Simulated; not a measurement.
# Magnetic state of BaCr2As2 from several starts

Aim: find out whether BaCr2As2 carries moments, and which collinear order costs least.

Program: an electronic-structure code. Level of theory: PBEsol; plane-wave spin-polarised DFT, collinear, PAW, self-consistent single point; PAW set soft_1. Results are calculated unless marked as measured.

**What experiment says.**

For BaCr2As2, ThCr2Si2 type tetragonal (polycrystalline, instrument E9, 2 K), “Antiferromagnetic structure and electronic properties of BaCr2As2 and BaCrFeAs2” (2017, arxiv:1701.03127) gives, by powder neutron diffraction: moment (ordered moment per Cr, G-type AFM) 1.88 ± 0.02 μB [E9 instrument value, called more reliable; E2 data give 1.80(2) muB].

### 1. The structure

It takes space group I4/mmm (No. 139, tetragonal). The conventional cell has a = 4.130 Å, b = 4.130 Å, c = 12.993 Å, α = 90.00°, β = 90.00°, γ = 90.00°. Nearest to Ba lie 8 As at 3.50 Å and 8 Cr at 3.85 Å. Cr has 4 As at 2.45 Å and 4 Cr at 2.92 Å and 4 Ba at 3.85 Å nearest. Nearest to As lie 4 Cr at 2.45 Å and 4 Ba at 3.50 Å. Farther neighbours are not listed.

### 2. Run 1 (ferro ++)

A self-consistent run from these starting moments shows which magnetic state they lead to.

All moments start parallel, the simplest order.

Contents of input.yaml:

```yaml
crystal:
  lattice:
    - [-2.065104, 2.065104, 6.496691]
    - [2.065104, -2.065104, 6.496691]
    - [2.065104, 2.065104, -6.496691]
  atoms:
    - { symbol: Ba, position: [0.0, 0.0, 0.0] }
    - { symbol: Cr, position: [0.75, 0.25, 0.5], spin: 2.5 }
    - { symbol: Cr, position: [0.25, 0.75, 0.5], spin: 2.5 }
    - { symbol: As, position: [0.351788, 0.351788, 0.0] }
    - { symbol: As, position: [0.648212, 0.648212, 0.0] }
magnetization:
  spin_polarized: true
kpoints:
  mp_grid: { grid: [14, 14, 14] }
hamiltonian:
  xc: pbesol
  pseudopotentials: { kind: paw, paw: { folder: soft_1 }, xc_functional: pbe }
scf:
  occupations: { method: fermi_dirac, width: 0.1 }
  lower_state_search: "off"
checkpoint:
  write: ground.run
  compress: false
  write_wavefunctions: false
  write_every: 100000
```

Started as:

```
$ dft run input.yaml --threads 4 --pin off --max-ram 8192MiB --backend cpu --events-out ev --progress --plain --runs-dir out
```

Numbers of over 12 decimals in the logs are rounded to 6 here.

Log:

```text
basis.fft_grid_basis auto: the FFT boxes are laid along the combinations [[1, 0, 1], [0, 1, 1], [0, 0, 1]] of the cell's own vectors, 4.130, 4.130 and 7.123 Å long. The dense box has 30×30×48 points. Along the cell's own vectors, as sized, it would have 48×48×48, 2.56 times as many. Of the 16 symmetry operations that the crystal satisfies within crystal.symmetry.tolerance (time reversal apart; of a slab, those that k [...]
Engine: dft, aarch64-unknown-linux-gnu
Pseudopotentials: kind: paw
Pseudopotential: Ba, paw, valence charge 10, recommended cutoff 420 eV (normal), soft_1/Ba.paw
Pseudopotential: Cr, paw, valence charge 14, recommended cutoff 420 eV (normal), soft_1/Cr.paw
Pseudopotential: As, paw, valence charge 15, recommended cutoff 420 eV (normal), soft_1/As.paw
Functional definition: PBEsol
  exchange = pbesol_x
  correlation = pbesol_c
Crystal: 5 atoms, lattice volume = 110.825 Å³
Basis set: ecut = 420 eV, 2153 PW (Γ), FFT grids on a1+a3, a2+a3, a3
Bands: 44, of which v1, the nominal top of the filled ones, is band 34 counted from 1 (33 counted from 0)
Symmetry: 16 space group operations
Space group: I4/mmm (ITA 139), of the structure as read, at distance tolerance 4.8e-5 Å
Magnetic group: BNS 139.531 (UNI 1191), of the structure as read, at distance tolerance 4.8e-5 Å
k-points: 244 of 2744
Non-local potential: Ba, projectors of the file, l = 0: 3, l = 1: 2, l = 2: 2, l = 3: 2
Non-local potential: Cr, projectors of the file, l = 0: 3, l = 1: 2, l = 2: 3, l = 3: 1
Non-local potential: As, projectors of the file, l = 0: 2, l = 1: 2, l = 2: 3, l = 3: 1
PAW form: soft (Blöchl's): semilocal exchange-correlation on the pseudo side does not see the compensation charge
PAW frozen core: Ba, regenerated for the run's functional, and the local potential with it (the file was generated under x = pbe(κ = 0.804, μ = 0.219515), c = pbe(β = 0.066725))
PAW frozen core: Cr, regenerated for the run's functional, and the local potential with it (the file was generated under x = pbe(κ = 0.804, μ = 0.219515), c = pbe(β = 0.066725))
PAW frozen core: As, regenerated for the run's functional, and the local potential with it (the file was generated under x = pbe(κ = 0.804, μ = 0.219515), c = pbe(β = 0.066725))
PAW one-centre angular grid: Ba, 194 points (default); XC on 64 Gauss nodes
PAW one-centre angular grid: Cr, 590 points (default); XC on 64 Gauss nodes
PAW one-centre angular grid: As, 590 points (default); XC on 64 Gauss nodes
Initial density: superposition of atomic densities (chi_scale 0.1, normalization cell, long waves kept (reshape's long-wave potential 0.03 eV rms))
Starting moments: Σ|m| = 5 μB on 2 of 5 sites
Initial wavefunctions: pseudopotential atomic-orbital guess
Functional: x = pbesol(κ = 0.804, μ = 0.123457), c = pbesol(β = 0.046)
SCF iter   1: F=—  HF=-22194.393554 eV  |F-HF|=—  |Δ(HF+E_count)|=         —  Δρ=1.46e-1 (↑1.46e-1 ↓3.49e-2)  dr2=5.97e1  dr2_m=4.06e0  M=2.649 μB ∫|m|=3.032 μB  β_m=0.30  ethr=3.10e-3  ⟨swp⟩=10.8  Hψ=103565  notcnv=0
preconditioner: auto → Kerker (q_TF=auto, 2.515 Å⁻¹)  [metal: Δε(μ)=0.006 eV  Ē_g=8.481 eV  σ=0.100 eV  W_gap=0.02  n_scr=32 (ndim 8)  ℏωp=19.3 eV  f_vac=0.000  D(μ)=6.24/eV (n_scr^D=54)]
spin=Collinear: Kerker preconditioning applied to the charge; magnetization (m = ρ↑ − ρ↓) channel mixes plain (no charge-response kernel on spin).
SCF iter   2: F=—  HF=-22190.001324 eV  |F-HF|=—  |Δ(HF+E_count)|=    4.39e0  Δρ=2.85e-2 (↑2.58e-2 ↓2.85e-2)  dr2=2.66e0  dr2_m=9.62e-2  M=4.359 μB ∫|m|=4.779 μB  β_m=1.00  ethr=3.10e-3  ⟨swp⟩=4.4  Hψ=57658  notcnv=0  defer=34
SCF iter   3: F=—  HF=-22189.708227 eV  |F-HF|=—  |Δ(HF+E_count)|=   2.93e-1  Δρ=1.26e-2 (↑1.26e-2 ↓1.25e-2)  dr2=1.08e0  dr2_m=3.29e-3  M=4.402 μB ∫|m|=4.874 μB  β_m=1.00  ethr=3.10e-3  ⟨swp⟩=2.8  Hψ=35523  notcnv=0  defer=62
SCF iter   4: F=—  HF=-22189.415761 eV  |F-HF|=—  |Δ(HF+E_count)|=   2.92e-1  Δρ=3.66e-3 (↑3.47e-3 ↓3.66e-3)  dr2=5.41e-2  dr2_m=4.21e-3  M=4.523 μB ∫|m|=5.004 μB  β_m=1.00  ethr=1.59e-3  ⟨swp⟩=3.9  Hψ=35915  notcnv=0  defer=67
SCF iter   5: F=—  HF=-22189.417014 eV  |F-HF|=—  |Δ(HF+E_count)|=   1.25e-3  Δρ=3.49e-3 (↑3.49e-3 ↓1.80e-3)  dr2=3.93e-2  dr2_m=2.53e-3  M=4.594 μB ∫|m|=5.089 μB  β_m=1.00  ethr=7.95e-5  ⟨swp⟩=2.5  Hψ=40227  notcnv=0  defer=68
SCF iter   6: F=—  HF=-22189.419016 eV  |F-HF|=—  |Δ(HF+E_count)|=   2.00e-3  Δρ=7.40e-4 (↑7.40e-4 ↓6.28e-4)  dr2=1.11e-3  dr2_m=3.01e-4  M=4.624 μB ∫|m|=5.119 μB  β_m=0.30  ethr=5.77e-5  ⟨swp⟩=2.0  Hψ=38848  notcnv=0  defer=66
Mixer restart at iter 6: flushing history
spin-set hold released at iteration 6 (site moments contracting): the magnetisation degrees of freedom join the quasi-Newton model from the next iteration; the mixer history was flushed
SCF iter   7: F=—  HF=-22189.422461 eV  |F-HF|=—  |Δ(HF+E_count)|=   3.45e-3  Δρ=9.17e-4 (↑5.32e-4 ↓9.17e-4)  dr2=1.97e-3  dr2_m=1.99e-4  M=4.631 μB ∫|m|=5.126 μB  β_m=0.54  ethr=1.63e-6  ⟨swp⟩=2.0  Hψ=37513  notcnv=0  defer=66
SCF iter   8: F=—  HF=-22189.428842 eV  |F-HF|=—  |Δ(HF+E_count)|=   6.38e-3  Δρ=1.63e-3 (↑1.63e-3 ↓3.45e-4)  dr2=4.56e-3  dr2_m=6.66e-4  M=4.658 μB ∫|m|=5.159 μB  β_m=0.52  ethr=1.63e-6  ⟨swp⟩=2.0  Hψ=38552  notcnv=0  defer=66
SCF iter   9: F=—  HF=-22189.428797 eV  |F-HF|=—  |Δ(HF+E_count)|=   4.50e-5  Δρ=5.08e-4 (↑3.03e-4 ↓5.08e-4)  dr2=2.14e-4  dr2_m=1.39e-4  M=4.664 μB ∫|m|=5.163 μB  β_m=0.60  ethr=1.63e-6  ⟨swp⟩=2.0  Hψ=39192  notcnv=0  defer=66
SCF iter  10: F=—  HF=-22189.428923 eV  |F-HF|=—  |Δ(HF+E_count)|=   1.25e-4  Δρ=4.52e-4 (↑4.52e-4 ↓1.67e-4)  dr2=2.28e-4  dr2_m=8.89e-5  M=4.676 μB ∫|m|=5.177 μB  β_m=0.80  ethr=3.15e-7  ⟨swp⟩=3.0  Hψ=39648  notcnv=0  defer=66
SCF iter  11: F=—  HF=-22189.428954 eV  |F-HF|=—  |Δ(HF+E_count)|=   3.13e-5  Δρ=7.64e-5 (↑7.64e-5 ↓3.76e-5)  dr2=5.43e-6  dr2_m=2.96e-6  M=4.686 μB ∫|m|=5.189 μB  β_m=0.90  ethr=3.15e-7  ⟨swp⟩=2.0  Hψ=26227  notcnv=0  defer=66
SCF iter  12: F=—  HF=-22189.428953 eV  |F-HF|=—  |Δ(HF+E_count)|=   3.66e-7  Δρ=1.95e-5 (↑1.95e-5 ↓1.89e-5)  dr2=1.97e-6  dr2_m=3.76e-8  M=4.688 μB ∫|m|=5.191 μB  β_m=0.93  ethr=7.99e-9  ⟨swp⟩=2.3  Hψ=37988  notcnv=0  defer=65
iter 13 met the thresholds in force, and the SCF goes on: an eigenvalue changes by 0.57 meV, over its tolerance of 0.50 meV (output.eigenvalues, Limitations)
SCF iter  13: F=-22189.428953 eV  HF=-22189.428953 eV  |F-HF|=2.32e-8  |Δ(HF+E_count)|=   1.83e-7  Δρ=4.07e-6 (↑4.07e-6 ↓2.54e-6)  dr2=3.48e-8  dr2_m=3.37e-9  M=4.688 μB ∫|m|=5.191 μB  β_m=0.92  ethr=1.47e-10  ⟨swp⟩=2.0  Hψ=52766  notcnv=0
SCF iter  14: F=-22189.428953 eV  HF=-22189.428953 eV  |F-HF|=1.28e-8  |Δ(HF+E_count)|=   3.35e-9  Δρ=2.00e-6 (↑2.00e-6 ↓1.13e-6)  dr2=1.67e-8  dr2_m=3.51e-10  M=4.688 μB ∫|m|=5.191 μB  ethr=5.11e-11  ⟨swp⟩=1.0  Hψ=61523  notcnv=0
SCF 1 converged in 14 iterations: F = -22189.428953 eV  dr2 = 1.67e-8
  greatest PAW one-centre occupation: 1.000 electrons in one spin orbital (limit 2), on the Cr atom at site 2 (counted from 0), in its partial waves of l = 0
SCF converged after 14 iterations
an eigenvalue changed by more than its tolerance at an iteration that met the thresholds in force, so the SCF went on 1 time: the last check found none over its tolerance
Magnetization: 4.6878 μB (36.3439 up, 31.6561 down)
Absolute magnetization: 5.1890 μB (∫|ρ↑−ρ↓|, with the PAW one-centre terms)
Spin contamination: 0.1613 ħ² per cell (⟨S²⟩ above its minimum at these occupations)
Per-site moments (μB) at R_I (Å): [(-0.00469865, 1.443038), (2.138448, 1.011580), (2.138448, 1.011580), (-0.073784, 1.011580), (-0.073784, 1.011580)]
Free energy (F): -22189.428953 eV
Harris-Foulkes:  -22189.428953 eV  (|F-HF|=1.28e-8)
Internal energy: -22189.304648 eV  (E = F + TS)
E sigma→0 (E₀):  -22189.366801 eV
Entropy (-TS):   -0.124305 eV (-24.861 meV/atom)
Fermi energy:    11.334777 eV
--- Per-component energies (eV) ---
  E_band       = -959.497235
  E_kinetic    = 959.484748
  E_local      = -9257.515027  (includes V_loc(G=0)·N_el)
  E_nonlocal   = -593.461381
  E_hartree    = 4659.302081
  E_xc         = -565.054166
  E_vxc        = -567.681533  (∫ρ·V_xc dr)
  E_paw        = -11441.109381  (= ΣΔE_a)
  E_vpaw       = -818.921080  (= ΣTr[D̂ρ^β])
  E_aug_tail   = 0.001453  (compensation charges beyond the density's cutoff)
  E_ewald      = -5953.357273
  E_core_change = 2.404297  (= ΣΔE_core)
  E_smearing   = -0.124305  (= −TS)
  E_closure    = 0.000000  (closes the sum)
  Σ components = -22189.428953   (vs F -22189.428953, Δ=0.00e0)
```

Run time: 55 s. Hardware: 4 threads of Arm Neoverse V2, shared host; peak memory 1.6 GiB; 3.2 min of CPU time.

The column dr2 measures how far the density is from self-consistency, as an energy; F and HF (Harris–Foulkes) agree once it is small.

Site moment by atom:

| atom | site moment (μB) |
| --- | --- |
| Ba1 | 0.00 |
| Cr2 | 2.14 |
| Cr3 | 2.14 |
| As4 | -0.07 |
| As5 | -0.07 |

The run ends ferromagnetic, with moments up to 2.14 μB.

### 3. Order 2, typed as antiferro +−

Opposed moments come next; the k mesh has the same density, so that energies compare.

input.yaml, as its differences from that of step 2:

```diff
@@ -8,3 +8,3 @@
     - { symbol: Cr, position: [0.75, 0.25, 0.5], spin: 2.5 }
-    - { symbol: Cr, position: [0.25, 0.75, 0.5], spin: 2.5 }
+    - { symbol: Cr, position: [0.25, 0.75, 0.5], spin: -2.5 }
     - { symbol: As, position: [0.351788, 0.351788, 0.0] }
@@ -26 +26,6 @@
   write_every: 100000
+output:
+  write_density: true
+  write_potential: true
+  elf: true
+  volumetric_format: npy
```

Log:

```text
[...]
Crystal: 5 atoms, lattice volume = 110.825 Å³
Basis set: ecut = 420 eV, 2153 PW (Γ), FFT grids on a1−a2, a2, a1+a3
Bands: 44, of which v1, the nominal top of the filled ones, is band 34 counted from 1 (33 counted from 0)
Symmetry: 8 space group operations
[...]
k-points: 244 of 2744 (time reversal used)
[...]
Starting moments: Σ|m| = 5 μB on 2 of 5 sites
Starting magnetic order: antiferromagnet; an inversion exchanges its spin sublattices: spin-degenerate at every k-point
[...]
SCF iter   1: F=—  HF=-22194.726104 eV  |F-HF|=—  |Δ(HF+E_count)|=         —  Δρ=1.00e-1 (↑1.00e-1 ↓1.00e-1)  dr2=5.74e1  dr2_m=3.17e0  M=-0.000 μB ∫|m|=3.377 μB  β_m=0.30  ethr=3.10e-3  ⟨swp⟩=10.7  Hψ=105914  notcnv=0
[...]
SCF iter  16: F=-22189.554118 eV  HF=-22189.554118 eV  |F-HF|=3.02e-9  |Δ(HF+E_count)|=   1.05e-8  Δρ=9.70e-7 (↑9.70e-7 ↓8.41e-7)  dr2=4.19e-9  dr2_m=7.03e-11  M=-0.000 μB ∫|m|=5.792 μB  ethr=1.47e-10  ⟨swp⟩=5.6  Hψ=60081  notcnv=0
SCF 1 converged in 16 iterations: F = -22189.554118 eV  dr2 = 4.19e-9
[...]
SCF converged after 16 iterations
Magnetization: -0.0000 μB (34.0000 up, 34.0000 down)
Absolute magnetization: 5.7975 μB (∫|ρ↑−ρ↓|, with the PAW one-centre terms)
[...]
Per-site moments (μB) at R_I (Å): [(7.795670566897024e-8, 1.443038), (2.395817, 1.011580), (-2.395818, 1.011580), (8.120279929999015e-8, 1.011580), (8.120279936784178e-8, 1.011580)]
Free energy (F): -22189.554118 eV
[...]
Internal energy: -22189.424087 eV  (E = F + TS)
E sigma→0 (E₀):  -22189.489102 eV
Entropy (-TS):   -0.130032 eV (-26.006 meV/atom)
Fermi energy:    11.186073 eV
[...]
--- Band table (eV; the first three rows and the last of 488) ---
  k-point 0 ↑: bands = [... 30 lower, 9.3014, 10.1059, 11.6647, 11.7834, 11.7834, 11.9662, 12.0395, 13.2142, ... 6 higher]
  k-point 1 ↑: bands = [... 30 lower, 9.3753, 10.1334, 11.4558, 11.6438, 11.9254, 11.9868, 12.0318, 13.1926, ... 6 higher]
  k-point 2 ↑: bands = [... 30 lower, 9.4944, 10.1672, 11.1039, 11.4238, 11.8241, 12.0563, 12.1728, 13.1756, ... 6 higher]
  k-point 243 ↓: bands = [... 30 lower, 9.3037, 10.2722, 10.6568, 11.8597, 11.9148, 11.9148, 12.0846, 13.2168, ... 6 higher]
```

Wall time 1.8 min (4 threads); peak memory 1.7 GiB.

Site moment by atom:

| atom | site moment (μB) |
| --- | --- |
| Ba1 | 0.00 |
| Cr2 | 2.40 |
| Cr3 | -2.40 |
| As4 | 0.00 |
| As5 | 0.00 |

The run ends antiferromagnetic, with moments up to 2.40 μB, 25.0 meV an atom below the first run in free energy.

Spin density in the ac plane of the conventional cell at fractional y = 0.000, with atoms of Ba and Cr and As within 0.2 Å of it.

Values in e/Å³, 24 rows by 14 columns, each cell a mean:
```
 0.0  0.0  0.0  0.0  0.0  0.0  0.0  0.0  0.0  0.0  0.0  0.0  0.0  0.0
 0.0  0.0  0.0  0.0  0.0  0.0  0.0  0.0  0.0  0.0  0.0  0.0  0.0  0.0
 0.0  0.0  0.0  0.0  0.0  0.0  0.0  0.0  0.0  0.0  0.0  0.0  0.0  0.0
 0.0  0.0  0.0  0.0  0.0  0.0  0.1  0.1  0.1  0.0  0.0  0.0  0.0  0.0
 0.0  0.0  0.0  0.0  0.1  0.2  0.5  0.6  0.4  0.2  0.1  0.0  0.0  0.0
 0.0  0.0  0.0  0.1  0.2  0.8  2.2  2.8  1.5  0.5  0.1  0.0  0.0  0.0
 0.0  0.0  0.0  0.1  0.2  0.7  1.6  2.1  1.1  0.4  0.1  0.0  0.0  0.0
 0.0  0.0  0.0  0.0  0.0  0.1  0.2  0.3  0.2  0.1  0.0  0.0  0.0  0.0
 0.0  0.0  0.0  0.0  0.0  0.0  0.0  0.0  0.0  0.0  0.0  0.0  0.0  0.0
 0.0  0.0  0.0  0.0  0.0  0.0  0.0  0.0  0.0  0.0  0.0  0.0  0.0  0.0
 0.0  0.0  0.0  0.0  0.0  0.0  0.0  0.0  0.0  0.0  0.0  0.0  0.0  0.0
 0.0  0.0  0.0  0.0  0.0  0.0  0.0  0.0  0.0  0.0  0.0  0.0  0.0  0.0
 0.0  0.0  0.0  0.0  0.0  0.0  0.0  0.0  0.0  0.0  0.0  0.0  0.0  0.0
 0.0  0.0  0.0  0.0  0.0  0.0  0.0  0.0  0.0  0.0  0.0  0.0  0.0  0.0
 0.0  0.0  0.0  0.0  0.0  0.0  0.0  0.0  0.0  0.0  0.0  0.0  0.0  0.0
 0.0  0.0  0.0  0.0  0.0  0.0 -0.1 -0.1  0.0  0.0  0.0  0.0  0.0  0.0
 0.0  0.0  0.0  0.0 -0.1 -0.2 -0.5 -0.6 -0.4 -0.1  0.0  0.0  0.0  0.0
 0.0  0.0  0.0 -0.1 -0.2 -0.9 -2.2 -2.8 -1.5 -0.5 -0.1  0.0  0.0  0.0
 0.0  0.0  0.0 -0.1 -0.2 -0.6 -1.6 -2.1 -1.1 -0.4 -0.1  0.0  0.0  0.0
 0.0  0.0  0.0  0.0 -0.1 -0.1 -0.2 -0.3 -0.2 -0.1 -0.1  0.0  0.0  0.0
 0.0  0.0  0.0  0.0  0.0  0.0  0.0  0.0  0.0  0.0  0.0  0.0  0.0  0.0
 0.0  0.0  0.0  0.0  0.0  0.0  0.0  0.0  0.0  0.0  0.0  0.0  0.0  0.0
 0.0  0.0  0.0  0.0  0.0  0.0  0.0  0.0  0.0  0.0  0.0  0.0  0.0  0.0
 0.0  0.0  0.0  0.0  0.0  0.0  0.0  0.0  0.0  0.0  0.0  0.0  0.0  0.0
```
Columns run along a (4.1 Å), rows up along c (13.0 Å), edges of the conventional cell, whose origin can differ from the input's. Atoms in or near the plane, at fractional coordinates: Ba at (0.00, 0.00), Cr at (0.50, 0.75), Cr at (0.50, 0.25), As at (0.00, 0.35), As at (0.00, 0.65).

Valence density in the ac plane of the conventional cell at fractional y = 0.000, with atoms of Ba and Cr and As within 0.2 Å of it. It is the smooth field of the valence electrons, not physical close to the nuclei.

Ten steps, logarithmic in the rise over the least value, from '_' (0 e/Å³) to '@' (34 e/Å³), each cell a mean:
```
::----::..__________..::--::
::::::..______________..::::
____________________________
____________________________
________..::====--..________
______..::++##%%##==..______
........::++####**--........
##++--......::::::....::==##
@@##==....__________..::++@@
++--::..______________..::==
....______________________..
____________________________
____________________________
......__________________....
##++::..____________....--**
@@##==::..________....::++@@
++==::....::====--::..::--++
........::++##%%##==........
________::++####**--..______
__________..::::::..________
____________________________
....______________________..
----::..____________..::::--
::::--::..__________..----::
```
Columns run along a (4.1 Å), rows up along c (13.0 Å), edges of the conventional cell, whose origin can differ from the input's. Atoms in or near the plane, at fractional coordinates: Ba at (0.00, 0.00), Cr at (0.50, 0.75), Cr at (0.50, 0.25), As at (0.00, 0.35), As at (0.00, 0.65).

ELF in the ac plane of the conventional cell at fractional y = 0.000, with atoms of Ba and Cr and As within 0.2 Å of it. It is the smooth field of the valence electrons, not physical close to the nuclei.

Ten even steps from '0' (0.03) to '9' (0.84), each cell a mean:
```
25995100037983
99741000003689
32100122110123
00111111111110
22211244311122
44312589741244
66632478632466
24664223235753
12677422357741
56786421357876
77753100124677
33210000001233
44321000001344
88774210135788
45787422367764
02676421257741
45663244324664
66522589742356
33212578631133
12111123211121
00011122211100
55310111100245
89962000014898
03996100038971
```
Columns run along a (4.1 Å), rows up along c (13.0 Å), edges of the conventional cell, whose origin can differ from the input's. Atoms in or near the plane, at fractional coordinates: Ba at (0.00, 0.00), Cr at (0.50, 0.75), Cr at (0.50, 0.25), As at (0.00, 0.35), As at (0.00, 0.65).

### 4. Order 3, typed as antiferro q=(0,0,1/2) +−+−

Wavevectors q are in fractions of the reciprocal vectors of the first cell as typed.

The cell is doubled to 10 atoms to hold this order.

input.yaml, the sections that differ from step 3:

```yaml
crystal:
  lattice:
    - [-2.065104, 2.065104, 6.496691]
    - [2.065104, -2.065104, 6.496691]
    - [4.130208, 4.130208, -12.993382]
  atoms:
    - { symbol: Ba, position: [0.0, 0.0, 0.0] }
    - { symbol: Ba, position: [0.0, 0.0, 0.5] }
    - { symbol: Cr, position: [0.75, 0.25, 0.25], spin: 2.5 }
    - { symbol: Cr, position: [0.75, 0.25, 0.75], spin: -2.5 }
    - { symbol: Cr, position: [0.25, 0.75, 0.25], spin: 2.5 }
    - { symbol: Cr, position: [0.25, 0.75, 0.75], spin: -2.5 }
    - { symbol: As, position: [0.351788, 0.351788, 0.0] }
    - { symbol: As, position: [0.351788, 0.351788, 0.5] }
    - { symbol: As, position: [0.648212, 0.648212, 0.0] }
    - { symbol: As, position: [0.648212, 0.648212, 0.5] }
kpoints:
  mp_grid: { grid: [14, 14, 7] }
# magnetization, hamiltonian, scf, checkpoint: as in step 3
# output: removed
```

Log:

```text
[...]
Crystal: 10 atoms, lattice volume = 221.649 Å³
Basis set: ecut = 420 eV, 4339 PW (Γ), FFT grids on a1+a2+a3, a2, −a1+a2
Bands: 88, of which v1, the nominal top of the filled ones, is band 68 counted from 1 (67 counted from 0)
Symmetry: 8 space group operations
[...]
k-points: 228 of 1372
[...]
Starting moments: Σ|m| = 10 μB on 4 of 10 sites
[...]
Free energy (F): -44378.437858 eV
[...]
Internal energy: -44378.095081 eV  (E = F + TS)
E sigma→0 (E₀):  -44378.266469 eV
Entropy (-TS):   -0.342777 eV (-34.278 meV/atom)
Fermi energy:    11.268778 eV
[...]
[key lines of the parts left out:]
SCF converged after 16 iterations
Magnetization: 0.0000 μB (68.0000 up, 68.0000 down)
```

Wall time 1.9 min (4 threads); peak memory 4.3 GiB.

Site moment by atom:

| atom | site moment (μB) |
| --- | --- |
| Ba1 | 0.00 |
| Ba2 | 0.00 |
| Cr3 | 2.25 |
| Cr4 | -2.25 |
| Cr5 | 2.25 |
| Cr6 | -2.25 |
| As7 | 0.00 |
| As8 | 0.00 |
| As9 | 0.00 |
| As10 | 0.00 |

The run ends antiferromagnetic, with moments up to 2.25 μB, 42.0 meV an atom above the first run in free energy.

(Part 1 of 2 ends here.)

[Logs and program files are shortened in this print: banners, set-up blocks, solver, clock and traceback lines can be left out without a mark of their own.]

[Logs are printed without paths, hosts, clocks, repeated set-up lines and the standing remarks that a program may print on its own settings, such as how far it seeks lower states.]

[Hosts, paths, dates, database ids (printed as entryN), source tags and the programs' standing remarks are cut or masked in the printed files.]

[Where a cell is said to come from a database of computed structures, the database is the Materials Project.]
